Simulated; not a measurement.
## Collinear magnetic orders of FeSi (Fersilicite)

Aim: find out whether FeSi (Fersilicite) carries moments, and which collinear order costs least.

Main program and level: unnamed code; PBE; plane-wave spin-polarised DFT, collinear, PAW, self-consistent single point; PAW set soft_1.

The database entry behind the starting cell differs from later determinations by our own check (about 0.5 % short), so it need not match the best structure at ambient conditions.

## (1) The starting structure

Symmetry: P2_13, No. 198, cubic system. Conventional cell: a = 4.467 Å, b = 4.467 Å, c = 4.467 Å, α = 90.00°, β = 90.00°, γ = 90.00°. Nearest to Fe lie 7 Si at 2.24 to 2.51 Å. Nearest to Si lie 7 Fe at 2.24 to 2.51 Å. Farther neighbours are not listed.

## (2) Start 1: ferro ++++

The density is converged from the given moments; the state reached depends on that start.

All moments start parallel, the simplest order.

input.yaml reads:

```yaml
crystal:
  lattice:
    - [4.467, 0.0, 0.0]
    - [0.0, 4.467, 0.0]
    - [0.0, 0.0, 4.467]
  atoms:
    - { symbol: Fe, position: [0.134, 0.134, 0.134], spin: 2.8 }
    - { symbol: Fe, position: [0.366, 0.866, 0.634], spin: 2.8 }
    - { symbol: Fe, position: [0.634, 0.366, 0.866], spin: 2.8 }
    - { symbol: Fe, position: [0.866, 0.634, 0.366], spin: 2.8 }
    - { symbol: Si, position: [0.8445, 0.8445, 0.8445] }
    - { symbol: Si, position: [0.6555, 0.1555, 0.3445] }
    - { symbol: Si, position: [0.3445, 0.6555, 0.1555] }
    - { symbol: Si, position: [0.1555, 0.3445, 0.6555] }
magnetization:
  spin_polarized: true
kpoints:
  mp_grid: { grid: [8, 8, 8] }
hamiltonian:
  xc: pbe
  pseudopotentials: { kind: paw, paw: { folder: soft_1 } }
scf:
  occupations: { method: fermi_dirac, width: 0.05 }
  lower_state_search: "off"
checkpoint:
  write: ground.run
  compress: false
  write_wavefunctions: false
  write_every: 100000
```

Run with:

```console
dft run input.yaml --threads 4 --pin off --max-ram 15360MiB --backend cpu --events-out ev --progress --plain --runs-dir out
```

Numbers of over 12 decimals in the logs are rounded to 6 here.

The program printed:

```text
Engine: dft, aarch64-unknown-linux-gnu
Pseudopotentials: kind: paw
Pseudopotential: Fe, paw, valence charge 16, recommended cutoff 420 eV (normal), soft_1/Fe.paw
Pseudopotential: Si, paw, valence charge 4, recommended cutoff 420 eV (normal), soft_1/Si.paw
Functional definition: PBE
  parameter kappa = 0.804
  parameter beta = 0.066725
  exchange = pbe_x(kappa = kappa, mu = beta*pi^2/3)
  correlation = pbe_c(beta = beta)
Crystal: 8 atoms, lattice volume = 89.135 Å³
Basis set: ecut = 420 eV, 1743 PW (Γ)
Bands: 55, of which v1, the nominal top of the filled ones, is band 40 counted from 1 (39 counted from 0)
Symmetry: 12 space group operations
Space group: P213 (ITA 198), of the structure as read, at distance tolerance 4.5e-5 Å
Magnetic group: BNS 198.9 (UNI 1511), of the structure as read, at distance tolerance 4.5e-5 Å
k-points: 45 of 512 (time reversal used)
Non-local potential: Fe, projectors of the file, l = 0: 3, l = 1: 2, l = 2: 3, l = 3: 1
Non-local potential: Si, projectors of the file, l = 0: 2, l = 1: 2, l = 2: 1
PAW form: soft (Blöchl's): semilocal exchange-correlation on the pseudo side does not see the compensation charge
PAW one-centre angular grid: Fe, 590 points (default); XC on 64 Gauss nodes
PAW one-centre angular grid: Si, 110 points (default); XC on 64 Gauss nodes
Initial density: superposition of atomic densities (chi_scale 0.1, normalization cell)
Starting moments: Σ|m| = 11.2 μB on 4 of 8 sites
Initial wavefunctions: pseudopotential atomic-orbital guess
Functional: x = pbe(κ = 0.804, μ = 0.219515), c = pbe(β = 0.066725)
SCF iter   1: F=—  HF=-20468.348305 eV  |F-HF|=—  |Δ(HF+E_count)|=         —  Δρ=1.03e-1 (↑8.81e-2 ↓1.03e-1)  dr2=3.46e0  dr2_m=7.03e0  M=5.281 μB ∫|m|=6.790 μB  β_m=0.30  ethr=3.10e-3  ⟨swp⟩=7.4  Hψ=20151  notcnv=0  defer=7
preconditioner: auto → Kerker (q_TF=auto, 2.680 Å⁻¹)  [metal: Δε(μ)=0.009 eV  Ē_g=8.024 eV  σ=0.050 eV  W_gap=0.05  n_scr=26 (ndim 8)  ℏωp=27.2 eV  f_vac=0.000  D(μ)=6.30/eV (n_scr^D=80)]
spin=Collinear: Kerker preconditioning applied to the charge; magnetization (m = ρ↑ − ρ↓) channel mixes plain (no charge-response kernel on spin).
SCF iter   2: F=—  HF=-20468.634909 eV  |F-HF|=—  |Δ(HF+E_count)|=   2.87e-1  Δρ=8.27e-2 (↑8.27e-2 ↓7.09e-2)  dr2=1.60e0  dr2_m=4.51e0  M=4.886 μB ∫|m|=6.429 μB  β_m=0.30  ethr=3.10e-3  ⟨swp⟩=2.0  Hψ=6510  notcnv=0  defer=465
SCF iter   3: F=—  HF=-20468.656328 eV  |F-HF|=—  |Δ(HF+E_count)|=   2.14e-2  Δρ=5.97e-2 (↑5.95e-2 ↓5.97e-2)  dr2=6.95e-1  dr2_m=2.79e0  M=4.620 μB ∫|m|=6.129 μB  β_m=0.30  ethr=2.00e-3  ⟨swp⟩=2.2  Hψ=5652  notcnv=0  defer=465
SCF iter   4: F=—  HF=-20468.693796 eV  |F-HF|=—  |Δ(HF+E_count)|=   3.75e-2  Δρ=4.60e-2 (↑4.60e-2 ↓4.53e-2)  dr2=1.13e-2  dr2_m=1.70e0  M=4.432 μB ∫|m|=5.902 μB  β_m=0.30  ethr=8.69e-4  ⟨swp⟩=2.4  Hψ=7597  notcnv=0  defer=465
SCF iter   5: F=—  HF=-20468.851145 eV  |F-HF|=—  |Δ(HF+E_count)|=   1.57e-1  Δρ=3.75e-2 (↑3.68e-2 ↓3.75e-2)  dr2=4.51e-3  dr2_m=1.13e0  M=4.253 μB ∫|m|=5.647 μB  β_m=0.30  ethr=1.41e-5  ⟨swp⟩=3.0  Hψ=10019  notcnv=0  defer=465
SCF iter   6: F=—  HF=-20468.951838 eV  |F-HF|=—  |Δ(HF+E_count)|=   1.01e-1  Δρ=2.95e-2 (↑2.95e-2 ↓2.91e-2)  dr2=7.34e-4  dr2_m=7.00e-1  M=4.169 μB ∫|m|=5.477 μB  β_m=0.30  ethr=5.63e-6  ⟨swp⟩=2.0  Hψ=8911  notcnv=0  defer=464
SCF iter   7: F=—  HF=-20469.014340 eV  |F-HF|=—  |Δ(HF+E_count)|=   6.25e-2  Δρ=2.33e-2 (↑2.33e-2 ↓2.33e-2)  dr2=4.05e-4  dr2_m=4.44e-1  M=4.099 μB ∫|m|=5.327 μB  β_m=0.30  ethr=9.17e-7  ⟨swp⟩=2.0  Hψ=8476  notcnv=0  defer=464
SCF iter   8: F=—  HF=-20469.052993 eV  |F-HF|=—  |Δ(HF+E_count)|=   3.87e-2  Δρ=1.88e-2 (↑1.86e-2 ↓1.88e-2)  dr2=2.57e-4  dr2_m=2.85e-1  M=4.041 μB ∫|m|=5.201 μB  β_m=0.30  ethr=5.06e-7  ⟨swp⟩=2.0  Hψ=8206  notcnv=0  defer=464
SCF iter   9: F=—  HF=-20469.077504 eV  |F-HF|=—  |Δ(HF+E_count)|=   2.45e-2  Δρ=1.53e-2 (↑1.51e-2 ↓1.53e-2)  dr2=2.95e-4  dr2_m=1.88e-1  M=3.986 μB ∫|m|=5.090 μB  β_m=0.30  ethr=3.21e-7  ⟨swp⟩=2.0  Hψ=8189  notcnv=0  defer=464
Mixer restart at iter 9: flushing history
spin-set hold released at iteration 9 (site moments contracting): the magnetisation degrees of freedom join the quasi-Newton model from the next iteration; the mixer history was flushed
[...]
SCF iter  40: F=—  HF=-20469.141635 eV  |F-HF|=—  |Δ(HF+E_count)|=   5.33e-3  Δρ=5.23e-3 (↑5.23e-3 ↓4.74e-3)  dr2=1.13e-3  dr2_m=1.94e-2  M=3.343 μB ∫|m|=4.155 μB  ethr=3.21e-7  ⟨swp⟩=1.0  Hψ=13309  notcnv=0
Mixer restart at iter 40: flushing history
iteration 40: the SCF's residuals had fallen too slowly under its mixing. It goes on by minimising its free energy, and can end on another state than longer mixing would; under `scf.algorithm: density_mixing` no SCF does so, but by `scf.convergence.dm_fallback`
SCF iter  41: F=—  HF=-20469.222526 eV  |F-HF|=—  |Δ(HF+E_count)|=   8.09e-2  Δρ=5.59e-3 (↑3.24e-3 ↓5.59e-3)  dr2=4.70e-3  dr2_m=1.55e-2  M=0.621 μB ∫|m|=0.945 μB  ethr=3.21e-7  ⟨swp⟩=6.4  Hψ=39351  notcnv=0
SCF iter  42: F=—  HF=-20469.240650 eV  |F-HF|=—  |Δ(HF+E_count)|=   1.81e-2  Δρ=2.17e-3 (↑2.17e-3 ↓7.85e-4)  dr2=5.30e-3  dr2_m=4.98e-4  M=0.061 μB ∫|m|=0.102 μB  ethr=3.21e-7  ⟨swp⟩=5.1  Hψ=25863  notcnv=0
SCF iter  43: F=—  HF=-20469.239749 eV  |F-HF|=—  |Δ(HF+E_count)|=   9.01e-4  Δρ=5.68e-4 (↑5.68e-4 ↓5.39e-4)  dr2=1.05e-4  dr2_m=2.25e-4  M=0.047 μB ∫|m|=0.078 μB  ethr=3.21e-7  ⟨swp⟩=4.1  Hψ=22419  notcnv=0
SCF iter  44: F=—  HF=-20469.239874 eV  |F-HF|=—  |Δ(HF+E_count)|=   1.26e-4  Δρ=1.46e-4 (↑1.46e-4 ↓8.71e-5)  dr2=4.00e-6  dr2_m=1.03e-5  M=0.010 μB ∫|m|=0.018 μB  ethr=1.31e-7  ⟨swp⟩=3.3  Hψ=19220  notcnv=0
SCF iter  45: F=—  HF=-20469.239883 eV  |F-HF|=—  |Δ(HF+E_count)|=   8.77e-6  Δρ=1.43e-5 (↑1.43e-5 ↓8.36e-6)  dr2=8.04e-8  dr2_m=9.78e-8  M=0.001 μB ∫|m|=0.002 μB  ethr=1.25e-10  ⟨swp⟩=3.4  Hψ=16024  notcnv=0
SCF iter  46: F=—  HF=-20469.239883 eV  |F-HF|=—  |Δ(HF+E_count)|=   8.13e-8  Δρ=1.94e-6 (↑1.55e-6 ↓1.94e-6)  dr2=1.05e-9  dr2_m=2.05e-9  M=0.000 μB ∫|m|=0.000 μB  ethr=1.01e-10  ⟨swp⟩=1.0  Hψ=12230  notcnv=0
SCF iter  47: F=-20469.239883 eV  HF=-20469.239883 eV  |F-HF|=1.82e-11  |Δ(HF+E_count)|=   1.15e-9  Δρ=2.31e-7 (↑2.31e-7 ↓1.18e-7)  dr2=2.44e-11  dr2_m=2.15e-11  M=0.000 μB ∫|m|=0.000 μB  ethr=1.31e-12  ⟨swp⟩=1.0  Hψ=12403  notcnv=0
SCF iter  48: F=-20469.239883 eV  HF=-20469.239883 eV  |F-HF|=2.55e-11  |Δ(HF+E_count)|=    0.00e0  Δρ=2.31e-7 (↑2.31e-7 ↓1.18e-7)  dr2=2.45e-11  dr2_m=2.15e-11  M=0.000 μB ∫|m|=0.000 μB  ethr=1.00e-12  ⟨swp⟩=1.0  Hψ=13852  notcnv=0
WARN: the starting moments were not kept: the SCF closed with an absolute magnetisation of 2.4e-5 μB, where they sum to 11.2 μB in size (4 sites). That is at most 0.1 of that sum. Measured as dr2_m measures the in/out step, that magnetisation stands 1.7e-10 eV from none, at or under the dr2_threshold of 1.0e-7 eV: it is no larger than a step whose dr2_m would equal this threshold. The system may hold no moment; this  [...]
SCF 1 converged in 48 iterations: F = -20469.239883 eV  dr2 = 2.45e-11
  greatest PAW one-centre occupation: 1.000 electrons in one spin orbital (limit 2), on the Fe atom at site 3 (counted from 0), in its partial waves of l = 0
SCF converged after 48 iterations
Magnetization: 0.0000 μB (40.0000 up, 40.0000 down)
Absolute magnetization: 0.0000 μB (∫|ρ↑−ρ↓|, with the PAW one-centre terms)
Spin contamination: 0.0000 ħ² per cell (⟨S²⟩ above its minimum at these occupations)
Per-site moments (μB) at R_I (Å): [(4.726811732169027e-6, 0.923951), (4.726811732455683e-6, 0.923951), (4.7268117324038806e-6, 0.923951), (4.7268117323448e-6, 0.923951), (-4.1940697723666404e-7, 0.923951), (-4.1940697705242617e-7, 0.923951), (-4.1940697717559116e-7, 0.923951), (-4.1940697703793587e-7, 0.923951)]
Free energy (F): -20469.239883 eV
Harris-Foulkes:  -20469.239883 eV  (|F-HF|=2.55e-11)
Internal energy: -20469.200109 eV  (E = F + TS)
E sigma→0 (E₀):  -20469.219996 eV
Entropy (-TS):   -0.039775 eV (-4.972 meV/atom)
Fermi energy:    16.439384 eV
--- Per-component energies (eV) ---
  E_band       = -822.463207
  E_kinetic    = 1522.684747
  E_local      = -10761.424312  (includes V_loc(G=0)·N_el)
  E_nonlocal   = 1236.960162
  E_hartree    = 4631.849776
  E_xc         = -682.900230
  E_vxc        = -779.396353  (∫ρ·V_xc dr)
  E_paw        = -7570.873337  (= ΣΔE_a)
  E_vpaw       = -1304.983639  (= ΣTr[D̂ρ^β])
  E_aug_tail   = -0.003917  (compensation charges beyond the density's cutoff)
  E_ewald      = -8845.492998
  E_smearing   = -0.039775  (= −TS)
  E_closure    = 0.000000  (closes the sum)
  Σ components = -20469.239883   (vs F -20469.239883, Δ=0.00e0)
--- Band table (eV; the first three rows and the last of 90) ---
  k-point 0 ↑: bands = [... 36 lower, 16.0925, 16.0925, 16.3363, 16.3363, 16.9948, 16.9948, 16.9948, 19.3062, ... 11 higher]
  k-point 1 ↑: bands = [... 36 lower, 15.9755, 16.2708, 16.3002, 16.3314, 16.7914, 16.9509, 17.2777, 18.9006, ... 11 higher]
  k-point 2 ↑: bands = [... 36 lower, 15.9207, 16.2079, 16.3212, 16.3631, 16.6475, 16.8289, 17.7005, 18.6160, ... 11 higher]
  k-point 44 ↓: bands = [... 36 lower, 15.6777, 15.6777, 15.6777, 15.6777, 16.8470, 16.8470, 16.8470, 16.8470, ... 11 higher]
```

The job ended after 2.2 min (4 threads of Arm Neoverse V1, shared host; peak memory 1.3 GiB).

In the SCF lines HF is the Harris–Foulkes energy and dr2 the Hartree energy of the density residual, in eV; the loop may stop once dr2 is under the threshold and the program's other checks hold. Hψ counts applications of the Hamiltonian.

The site moment vanishes on all atoms.

The run ends non-magnetic by the rule used here (no moment over 0.15 μB; the largest is 0.000).

## (3) Order 2, typed as antiferro ++−−

Opposed moments come next; the k mesh has the same density, so that energies compare.

input.yaml, the sections that differ from step 2:

```yaml
crystal:
  lattice:
    - [4.467, 0.0, 0.0]
    - [0.0, 4.467, 0.0]
    - [0.0, 0.0, 4.467]
  atoms:
    - { symbol: Fe, position: [0.134, 0.134, 0.134], spin: 2.8 }
    - { symbol: Fe, position: [0.366, 0.866, 0.634], spin: 2.8 }
    - { symbol: Fe, position: [0.634, 0.366, 0.866], spin: -2.8 }
    - { symbol: Fe, position: [0.866, 0.634, 0.366], spin: -2.8 }
    - { symbol: Si, position: [0.8445, 0.8445, 0.8445] }
    - { symbol: Si, position: [0.6555, 0.1555, 0.3445] }
    - { symbol: Si, position: [0.3445, 0.6555, 0.1555] }
    - { symbol: Si, position: [0.1555, 0.3445, 0.6555] }
output:
  write_density: true
  write_potential: true
  elf: true
  volumetric_format: npy
# magnetization, kpoints, hamiltonian, scf, checkpoint: as in step 2
```

The program printed:

```text
[...]
Crystal: 8 atoms, lattice volume = 89.135 Å³
Basis set: ecut = 420 eV, 1743 PW (Γ)
Bands: 55, of which v1, the nominal top of the filled ones, is band 40 counted from 1 (39 counted from 0)
Symmetry: 2 space group operations
[...]
k-points: 170 of 512 (time reversal used)
[...]
Starting moments: Σ|m| = 11.2 μB on 4 of 8 sites
Starting magnetic order: altermagnet, d-wave, planar spin-momentum locking; spin-degenerate planes through Γ normal to [0 1 0], [1 0 0] of the run's lattice
[...]
SCF iter   1: F=—  HF=-20468.162102 eV  |F-HF|=—  |Δ(HF+E_count)|=         —  Δρ=9.41e-2 (↑9.41e-2 ↓9.41e-2)  dr2=3.28e0  dr2_m=6.68e0  M=-0.000 μB ∫|m|=6.670 μB  β_m=0.30  ethr=3.10e-3  ⟨swp⟩=6.0  Hψ=73497  notcnv=0  defer=219
[...]
SCF iter  29: F=-20469.239883 eV  HF=-20469.239883 eV  |F-HF|=8.22e-10  |Δ(HF+E_count)|=  5.86e-10  Δρ=5.71e-7 (↑4.09e-7 ↓5.71e-7)  dr2=8.25e-10  dr2_m=2.72e-11  M=-0.000 μB ∫|m|=0.000 μB  ethr=3.28e-12  ⟨swp⟩=1.0  Hψ=43284  notcnv=0
[...]
SCF 1 converged in 29 iterations: F = -20469.239883 eV  dr2 = 8.25e-10
[...]
SCF converged after 29 iterations
Magnetization: -0.0000 μB (40.0000 up, 40.0000 down)
Absolute magnetization: 0.0000 μB (∫|ρ↑−ρ↓|, with the PAW one-centre terms)
[...]
Per-site moments (μB) at R_I (Å): [(2.097039753673725e-6, 0.923951), (2.0970397535313307e-6, 0.923951), (-8.256555949599125e-6, 0.923951), (-8.256555949982089e-6, 0.923951), (2.433887220724147e-7, 0.923951), (2.4338872175323615e-7, 0.923951), (3.687420456391156e-7, 0.923951), (3.687420456124395e-7, 0.923951)]
Free energy (F): -20469.239883 eV
[...]
Internal energy: -20469.200109 eV  (E = F + TS)
E sigma→0 (E₀):  -20469.219996 eV
Entropy (-TS):   -0.039774 eV (-4.972 meV/atom)
Fermi energy:    16.439386 eV
[...]
--- Band table (eV; the first three rows and the last of 340) ---
  k-point 0 ↑: bands = [... 36 lower, 16.0925, 16.0925, 16.3363, 16.3363, 16.9948, 16.9948, 16.9948, 19.3062, ... 11 higher]
  k-point 1 ↑: bands = [... 36 lower, 15.9755, 16.2708, 16.3002, 16.3314, 16.7914, 16.9509, 17.2777, 18.9006, ... 11 higher]
  k-point 2 ↑: bands = [... 36 lower, 15.9207, 16.2079, 16.3212, 16.3631, 16.6475, 16.8289, 17.7005, 18.6160, ... 11 higher]
  k-point 169 ↓: bands = [... 36 lower, 15.6777, 15.6777, 15.6777, 15.6777, 16.8470, 16.8470, 16.8470, 16.8470, ... 11 higher]
```

It took 2.4 min on 4 threads; peak memory 1.3 GiB; 9.6 min of CPU time.

The site moment vanishes on all atoms.

The run ends non-magnetic by the rule used here (no moment over 0.15 μB; the largest is 0.000).

Valence density in the ac plane at fractional y = 0.134, with atoms of Fe and Si within 0.2 Å of it. It is the smooth field of the valence electrons, not physical close to the nuclei.

Values in e/Å³, 14 rows by 14 columns, each cell a mean:
```
 0  1  1  1  0  0  0  0  0  0  0  0  0  0
 0  0  0  0  0  0  0  0  0  0  0  0  0  0
 0  0  0  0  0  0  0  0  0  0  0  0  0  0
 0  0  0  0  0  0  0  0  0  0  0  0  0  0
 0  0  0  0  0  0  0  0  0  0  0  0  0  0
 0  0  0  0  0  0  0  0  0  0  0  0  0  0
 0  0  0  0  0  0  0  0  0  0  0  0  0  0
 0  0  0  0  0  0  0  0  0  0  0  0  0  0
 0  0  0  0  0  0  0  0  0  0  0  0  0  0
 1  2  2  1  0  0  0  0  0  0  0  0  0  0
 3  9 11  4  1  0  0  0  0  0  0  0  0  1
 7 21 26 11  2  0  0  0  0  0  0  0  0  1
 5 17 21  9  2  0  0  0  0  0  0  0  0  1
 2  5  7  3  1  0  0  0  0  0  0  0  0  0
```
Columns run along a (4.5 Å), rows up along c (4.5 Å). Atoms in or near the plane, at fractional coordinates: Fe at (0.13, 0.13), Si at (0.66, 0.34).

ELF in the ac plane at fractional y = 0.134, with atoms of Fe and Si within 0.2 Å of it. It is the smooth field of the valence electrons, not physical close to the nuclei.

Ten even steps from '_' (0.18) to '@' (0.87), each cell a mean:
```
__________....______..--==::
::::::::::::..______..--====
==++++++==::..______..----==
==++****==::::::....::::::::
--++****==::::------::..__..
::++****==::::==**++==::____
::==****==--==****++==--....
::--========****--::..--==::
..____..::==**==::--..==**==
__....____--**++::::::++**--
::==++::__..****--::==**++..
==%%@@++..__==********++::__
--##%%==..__::==++++++==..__
__--==::____....::::::--::__
```
Columns run along a (4.5 Å), rows up along c (4.5 Å). Atoms in or near the plane, at fractional coordinates: Fe at (0.13, 0.13), Si at (0.66, 0.34).

## (4) Order 3, typed as ferri +++−

A self-consistent run from these starting moments shows which magnetic state they lead to.

input.yaml, as its differences from that of step 3:

```diff
@@ -8,3 +8,3 @@
     - { symbol: Fe, position: [0.366, 0.866, 0.634], spin: 2.8 }
-    - { symbol: Fe, position: [0.634, 0.366, 0.866], spin: -2.8 }
+    - { symbol: Fe, position: [0.634, 0.366, 0.866], spin: 2.8 }
     - { symbol: Fe, position: [0.866, 0.634, 0.366], spin: -2.8 }
@@ -29,6 +29 @@
   write_every: 100000
-output:
-  write_density: true
-  write_potential: true
-  elf: true
-  volumetric_format: npy
```

The program printed:

```text
[...]
Crystal: 8 atoms, lattice volume = 89.135 Å³
Basis set: ecut = 420 eV, 1743 PW (Γ)
Bands: 55, of which v1, the nominal top of the filled ones, is band 40 counted from 1 (39 counted from 0)
Symmetry: 3 space group operations
[...]
k-points: 90 of 512 (time reversal used)
[...]
Starting moments: Σ|m| = 11.2 μB on 4 of 8 sites
[...]
Free energy (F): -20469.239883 eV
[...]
Internal energy: -20469.200109 eV  (E = F + TS)
E sigma→0 (E₀):  -20469.219996 eV
Entropy (-TS):   -0.039774 eV (-4.972 meV/atom)
Fermi energy:    16.439389 eV
[...]
[key lines of the parts left out:]
SCF converged after 33 iterations
Magnetization: 0.0000 μB (40.0000 up, 40.0000 down)
```

Elapsed: 78 s, on 4 threads; peak memory 0.8 GiB.

The site moment vanishes on all atoms.

The run ends non-magnetic by the rule used here (no moment over 0.15 μB; the largest is 0.000).

## (5) What came out

| Item | Value |
| --- | --- |
| lowest state found | non-magnetic |
| starts that kept a moment | 0 of 3 |

None of the 3 starts keeps a moment, so these runs find no magnetism at this level; orders in larger cells may still exist. The runs' energies spread over under 0.001 meV an atom.

To bear in mind: Only 1 distinct end states were reached, which is no proof of the ground state: further patterns and wavevectors are not in the ranking. The cell is a database entry; whether it is the phase that this substance takes at low temperature was not checked, so the results belong to this structure alone. The program's own search for lower states was off in the run that this rests on.

[Logs and program files are shortened in this print: banners, set-up blocks, solver, clock and traceback lines can be left out without a mark of their own.]

[Logs are printed without paths, hosts, clocks, repeated set-up lines and the standing remarks that a program may print on its own settings, such as how far it seeks lower states.]

[Hosts, paths, dates, database ids (printed as entryN), source tags and the programs' standing remarks are cut or masked in the printed files.]

[Where a cell is said to come from a database of computed structures, the database is the Materials Project.]
